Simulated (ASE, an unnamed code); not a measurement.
## ThI4 (P2_1/c) (80 atoms): a reference run and its variants

The cell holds 80 atoms: 16 Th and 64 I. Its edges and angles: a = 15.532 Å, b = 16.136 Å, c = 14.283 Å, α = 90.0°, β = 113.8°, γ = 90.0°. It derives from ThI4 (P2_1/c), repeated 2×2×1. ThI4, space group P2_1/c, structure from the Crystallography Open Database, 2 x 2 x 1 conventional cells; every coordinate displaced by a Gaussian of 0.01 Å.

Geometry: as built.

Reference run: Kohn-Sham DFT, PBE, norm-conserving pseudopotentials, plane waves (unnamed code), cutoff 952.399 eV, Γ point, fixed occupations.

```
r.m.s. force component                           : 0.07308 eV/Å
pressure                                         : 1.461 GPa
gap (highest filled to lowest empty level) : 1.836 eV
SCF cycles                                       : 17
time                                             : 3.5 min on 8 threads of Arm Neoverse V2, shared host
```

Q: Estimate how much each variant changes the results, and its time and memory.
- cutoff 571 eV
- cutoff 761 eV
- dispersion D3(BJ)
- cutoff 1190 eV

Differences are against the plane-wave reference (Kohn-Sham DFT, PBE, norm-conserving pseudopotentials, plane waves), whose r.m.s. force component is 0.0731 eV/Å. Energies are set beside the reference only for runs with its functional, potentials and electron count. The program adds a Pulay correction for the finite basis to its stress, so pressure follows the cutoff otherwise than in a code without one. Times are for 8 threads of Arm Neoverse V2, shared host. The reference's time includes the DOS and grids, which some other runs skip.

```csv
run,"Δ force, r.m.s. (meV/Å)",share of r.m.s. force (%),Δ energy (meV/atom),Δ pressure (GPa),Δ gap (eV),cycles,time,host memory (GiB)
reference,-,-,-,-,-,17,3.5 min,12
cutoff 571 eV,8.77,12.0,223,0.0268,0.113,15,68 s,5.8
cutoff 761 eV,1.23,1.68,11.3,-0.0065,0.0087,17,2 min,8.5
dispersion D3(BJ),8.73,11.9,-,-1.38,0,17,2.9 min,12
cutoff 1190 eV,0.183,0.251,-0.463,-0.0023,-2.0e-4,19,15 min,14
```

The change to dispersion D3(BJ) moves the forces by 8.7 meV/Å r.m.s. (12 %). Among numerical settings the force difference runs from 0.18 meV/Å (cutoff 1190 eV) to 8.8 meV/Å (cutoff 571 eV). 

[Logs are printed without paths, hosts, clocks, repeated set-up lines and the standing remarks that a program may print on its own settings, such as how far it seeks lower states.]

[Hosts, paths, dates, database ids (printed as entryN), source tags and the programs' standing remarks are cut or masked in the printed files.]
